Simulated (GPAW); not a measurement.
Consider Al4C3 (R-3m).

```xyz
7
Lattice="1.6645 0.9610 8.3267 -1.6645 0.9610 8.3267 0.0000 -1.9220 8.3267" Properties=species:S:1:pos:R:3 pbc="T T T"
Al    0.0000    0.0000   17.6609
Al    0.0000    0.0000    7.3191
Al    0.0000    0.0000   21.7826
Al    0.0000    0.0000    3.1974
C     0.0000    0.0000    0.0000
C     0.0000    0.0000   19.5593
C     0.0000    0.0000    5.4207
```

Absorber: atom 6, with 1 Al at 1.90 Å, 3 Al at 1.94 Å and 1 Al at 2.22 Å (distorted trigonal bipyramidal, site symmetry 3m). Method: GPAW, LDA, full core hole (charged cell), 28-atom cell with 6.7 Å between holes, 3×3×3 k points, dipole transitions, Gaussian full width 0.9 eV up to 4 eV, rising linearly to 3.5 eV at 25 eV.

The database entry behind the starting cell is an old determination (1934), so it need not match the best structure at ambient conditions.

Q: What does the C K edge look like?

Main maxima up to 24 eV above the zero (height): 6.8 eV (2.37) and 19.3 eV (1.07). A K edge sees empty p states on the absorber. The total-energy difference plus the lowest empty eigenvalue puts the zero at 285.55 eV. One term is added: -6.67 eV, since the hole is spin-paired here and a spin-polarised one costs that much less in the free atom (computed apart). The photon energy is then 278.88 eV. The functional and the charged cell's background leave an error in such absolute values: in the free atom LDA prices this hole 2.9 eV below PBE (computed apart), and PBE is itself good to a few eV.

The C K spectrum (energy from the lowest empty level; intensity scaled to a mean of 1 over the first 20 eV; polarised curves are means over the symmetry-equivalent atoms):

| E (eV) | isotropic | ε ⊥ c | ε ∥ c |
| --- | --- | --- | --- |
| -2.0 | 0.00 | 0.00 | 0.00 |
| -1.4 | 0.00 | 0.00 | 0.00 |
| -0.8 | 0.00 | 0.00 | 0.00 |
| -0.2 | 0.02 | 0.01 | 0.05 |
| 0.4 | 0.14 | 0.09 | 0.23 |
| 1.0 | 0.41 | 0.26 | 0.70 |
| 1.6 | 0.72 | 0.56 | 1.03 |
| 2.2 | 0.98 | 0.82 | 1.29 |
| 2.8 | 1.16 | 1.10 | 1.28 |
| 3.4 | 1.22 | 1.31 | 1.04 |
| 4.0 | 1.31 | 1.38 | 1.15 |
| 4.6 | 1.43 | 1.48 | 1.32 |
| 5.2 | 1.67 | 1.69 | 1.63 |
| 5.8 | 1.79 | 1.71 | 1.95 |
| 6.4 | 2.17 | 1.95 | 2.61 |
| 7.0 | 2.33 | 2.23 | 2.54 |
| 7.6 | 1.77 | 1.84 | 1.65 |
| 8.2 | 1.29 | 1.30 | 1.26 |
| 8.8 | 1.06 | 1.02 | 1.13 |
| 9.4 | 0.92 | 0.92 | 0.92 |
| 10.0 | 0.81 | 0.87 | 0.71 |
| 10.6 | 0.70 | 0.79 | 0.53 |
| 11.2 | 0.61 | 0.72 | 0.40 |
| 11.8 | 0.56 | 0.66 | 0.37 |
| 12.4 | 0.53 | 0.59 | 0.40 |
| 13.0 | 0.51 | 0.53 | 0.48 |
| 13.6 | 0.49 | 0.46 | 0.56 |
| 14.2 | 0.50 | 0.41 | 0.66 |
| 14.8 | 0.56 | 0.45 | 0.78 |
| 15.4 | 0.67 | 0.56 | 0.87 |
| 16.0 | 0.79 | 0.71 | 0.93 |
| 16.6 | 0.88 | 0.84 | 0.97 |
| 17.2 | 0.95 | 0.93 | 0.99 |
| 17.8 | 0.99 | 0.99 | 0.99 |
| 18.4 | 1.04 | 1.06 | 1.01 |
| 19.0 | 1.07 | 1.09 | 1.03 |
| 19.6 | 1.07 | 1.08 | 1.05 |
| 20.2 | 1.04 | 1.03 | 1.08 |
| 20.8 | 1.01 | 0.97 | 1.10 |
| 21.4 | 0.99 | 0.93 | 1.12 |
| 22.0 | 0.99 | 0.93 | 1.10 |
| 22.6 | 0.99 | 0.95 | 1.05 |
| 23.2 | 0.99 | 1.00 | 0.97 |
| 23.8 | 0.99 | 1.05 | 0.88 |
| 24.4 | 0.98 | 1.07 | 0.80 |
| 25.0 | 0.94 | 1.04 | 0.73 |
| 25.6 | 0.88 | 0.97 | 0.68 |
| 26.2 | 0.80 | 0.88 | 0.64 |
| 26.8 | 0.73 | 0.79 | 0.60 |
| 27.4 | 0.65 | 0.70 | 0.55 |

The crystal has 2 inequivalent C sites and not all are shown here, while a measurement adds them all. The mesh is coarse (0.37 Å⁻¹ between points), so small maxima may be mesh ripples. The structure is a published determination, not relaxed.

Run times and hardware (GPAW, LDA, Al4C3, cutoff 430 eV), all on 4 MPI ranks of Intel Xeon Platinum 8559C (Emerald Rapids), shared host:

| run | atoms | k-mesh | spectrum's k-mesh | empty bands | core hole | wall time |
| --- | --- | --- | --- | --- | --- | --- |
| SCF | 7 | 9×9×9 | – | – | – | 2.7 min |
| core-level spectrum | 28 | 3×3×3 | 3×3×3 | 192 | FCH | 5.1 min |

[Banner, clock and machine lines of the logs are left out without a mark of their own.]

[Logs are printed without paths, hosts, clocks, repeated set-up lines and the standing remarks that a program may print on its own settings, such as how far it seeks lower states.]

[Hosts, paths, dates, database ids (printed as entryN), source tags and the programs' standing remarks are cut or masked in the printed files.]

[Lists of maxima count a maximum above −3 eV only where it reaches 4 % of the highest in the window and stands out from its surroundings by 2 % of it (1.5 % where it reaches 55 %); shoulders and weaker maxima are passed over, and of the rest the first, up to two pre-edge ones and the few strongest are named.]
